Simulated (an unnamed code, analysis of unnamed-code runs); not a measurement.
# Calculated records

## MgH2 (P4_2/mnm):V_H (0), core-level shifts

The cell holds 71 atoms: 24 Mg and 47 H. Cell: a = 8.954 Å, b = 8.954 Å, c = 9.023 Å, α = 90.0°, β = 90.0°, γ = 90.0°. It derives from MgH2 (space group P4_2/mnm). Nearest the centre at fractional (0.402, 0.598, 0.500): Mg25 at 1.92 Å, Mg61 at 1.96 Å, Mg67 at 1.96 Å, H47 at 2.45 Å, H27 at 2.73 Å, H32 at 2.73 Å, H28 at 2.73 Å, H34 at 2.73 Å.

| Item | Value |
| --- | --- |
| method | plane-wave PAW DFT, PBEsol; core-level binding energies by total-energy differences with a full core hole, atom by atom |
| program | unnamed code |
| settings | cutoff 420 eV, 1×1×1 k-mesh, smearing width 0.01 eV, host energy dense -647.965 eV/atom, host miss at planned k 0.0178739 eV/atom, planned k 1x1x1 Gamma-centred, labelled Mg_a: 1, Mg_b: 24, Mg_c: 59, Mg_d: 18, Mg_e: 42, Mg_f: 41, cell from the host's, relaxed in a run of its own |
| cost | 1 run, 64 s in all on 4 threads of Arm Neoverse V2, shared host (the runs of this entry) |
| notes | In doubt: the core-hole state may not be the lowest, which bears on core levels. The run is spin-polarised, with a total moment of 1.00 μB a cell (absolute 1.05). One k-point samples the zone, so gaps and level spacings can miss the band edges. Limits: sampling at the zone centre alone can move energies of charged and open-shell states by tenths of an eV or more in cells of this size; the images are only 9.0 Å apart; PBEsol makes the gap too small and tends to spread out bound carriers. |
| shift of Mg 1s on Mg25, 1.9 Å from the centre | -0.11 eV |
| shift of Mg 1s on Mg42, 4.4 Å from the centre | -0.07 eV |
| shift of Mg 1s on Mg19, 3.6 Å from the centre | -0.04 eV |
| shift of Mg 1s on Mg43, 4.0 Å from the centre | +0.02 eV |

The largest shift is -0.11 eV, on Mg25: under the 0.1 to 0.2 eV that photoemission resolves. Total-energy differences hold the final-state screening. The far atom is only some ångströms off, so it stands for the bulk roughly; holes see their images.

[Hosts, paths, dates, database ids (printed as entryN), source tags and the programs' standing remarks are cut or masked in the printed files.]
